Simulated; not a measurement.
## InAs (F-43m): energy less the reference against strain, fitted and tested on a withheld row

The database entry behind the starting cell differs from later determinations by our own check (about 0.4 % short), so it need not match the best structure at ambient conditions.

System: InAs (F-43m), 1 As and 1 In in the cell. From the study “InAs (F-43m): modes against uniaxial strain along [110]”.

Method: DFT r2SCAN, scalar-relativistic, plane waves, PAW; PAW set soft_1. Settings shared by all rows: cutoff 500 eV, Gaussian occupations, smearing width 0.01 eV. The PAW files were made for PBE; the program adapts parts of them to the functional of the run, but their partial waves stay those of PBE, an approximation that was not tested in this session. Only the zone centre was solved, so an instability at another wavevector cannot show here. The k mesh is shifted off Γ, so the gap on the mesh misses a band edge that lies there. The shift also lowers the symmetry that the program can use, which splits degenerate modes slightly; labels are left out.

Stress is positive in compression; energies are extrapolated to zero smearing, and E0 is that at rest; the edges not held and the atoms are relaxed in each cell; all runs use 12×12×12 k points and Gaussian smearing of 0.01 eV.

Computed values, one withheld:

| strain (%) | energy less the reference (meV/atom) |
| --- | --- |
| -4 | 11.86 |
| -3 | 6.55 |
| -2 | 2.86 |
| -1 | 0.70 |
| 0 | 0.00 |
| 1 | 0.68 |
| 2 | 2.68 |
| 3 | ? |
| 4 | 10.31 |

**Question.** What energy less the reference should the row at strain = 3 % hold? Fit a suitable law to the other rows.

**Law.** Counted from rest, the energy starts with the square of the strain, and a cubic term holds the first anharmonic part. In symbols, E = c2 x² + c3 x³, x in %, with energy less the reference in meV/atom.

**Fit.** Least squares on 7 rows gives c2 = 0.69263 and c3 = -0.012065.

| strain (%) | computed | fit | computed − fit |
| --- | --- | --- | --- |
| -4 | 11.86 | 11.854 | 0.006 |
| -3 | 6.55 | 6.559 | -0.009 |
| -2 | 2.86 | 2.867 | -0.007 |
| -1 | 0.70 | 0.705 | -0.005 |
| 1 | 0.68 | 0.681 | -0.001 |
| 2 | 2.68 | 2.674 | 0.006 |
| 4 | 10.31 | 10.310 | 0.000 |

The cubic term is negative, so stretching costs less than compression of the same size.

**Prediction.** At strain = 3 % the law predicts 5.908 meV/atom. The computed value is 5.91 meV/atom, within one unit of its last digit of the prediction. The row lies between fitted rows, so this is an interpolation. The miss is of the size of the rounding of the printed values.

Wall times in the study that this comes from, which may hold more runs than are used here (r2SCAN, InAs, 2 atoms, cutoff 500 eV), all on 4 threads of AMD EPYC 9B45 (Zen 5), shared host:

| run | k-mesh | runs | wall time |
| --- | --- | --- | --- |
| cell relaxation | 10×10×10 | 1 | 5.8 s |
| cell relaxation | 12×12×12 | 9 | 7.5 to 46 s each |
| DFPT phonons | 12×12×12 | 9 | 43 s to 2.3 min each |

[Hosts, paths, dates, database ids (printed as entryN), source tags and the programs' standing remarks are cut or masked in the printed files.]
